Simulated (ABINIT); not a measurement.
Planning a run of ABINIT 10.8.3 on WO3 (Pm-3m). The input:

```
acell 3*1.0 Angstrom
rprim 
  3.806204750000 0.000000000000 0.000000000000
  0.000000000000 3.806204750000 0.000000000000
  0.000000000000 0.000000000000 3.806204750000
ntypat 2
znucl 74 8
natom 4
typat 1 2 2 2
xred 
  0.000000000000 0.000000000000 0.000000000000
  0.000000000000 0.000000000000 0.500000000000
  0.000000000000 0.500000000000 0.000000000000
  0.500000000000 0.000000000000 0.000000000000
pp_dirpath "pseudos"
pseudos "W.upf, O.upf"
ecut 36
ngkpt 4 4 4
nshiftk 1
shiftk 0 0 0
kptopt 1
chksymbreak 0
istwfk *1
occopt 1
irdwfk 1
optdriver 3
nband 180
ecuteps 8.3
inclvkb 2
awtr 1
symchi 1
gwcalctyp 28
mbpt_sciss 1.262 eV
nqptdm 1
qptdm 
  0 0 0
indata_prefix "in"
outdata_prefix "out"
tmpdata_prefix "tmp"
```

```sh
OMP_NUM_THREADS=1 mpirun -n 4 abinit run.abi > log
```

How long will it take on 4 MPI ranks of Arm Neoverse V1, shared host, and how much memory?

It took 25 s; on shared hardware allow 13 s to 51 s. Peak host memory was 1.5 GiB.

[Paths, hosts, dates, memory and timing lines, banners, echoed tables and standing remarks are left out of the program output.]

[Logs are printed without paths, hosts, clocks, repeated set-up lines and the standing remarks that a program may print on its own settings, such as how far it seeks lower states.]

[Runs of the session that timed out or met a known fault of the program may be left out.]

[Hosts, paths, dates, database ids (printed as entryN), source tags and the programs' standing remarks are cut or masked in the printed files.]

[G0W0 gaps are taken among the corrected bands and points alone; a level outside them can change the order at an edge.]

[Where the unnamed code stands beside ABINIT at settings called matched, ABINIT's density can come from a denser mesh and the files from another edition; pairs whose starting gaps differed by over 0.03 eV were left out, so agreement reads better than it is.]
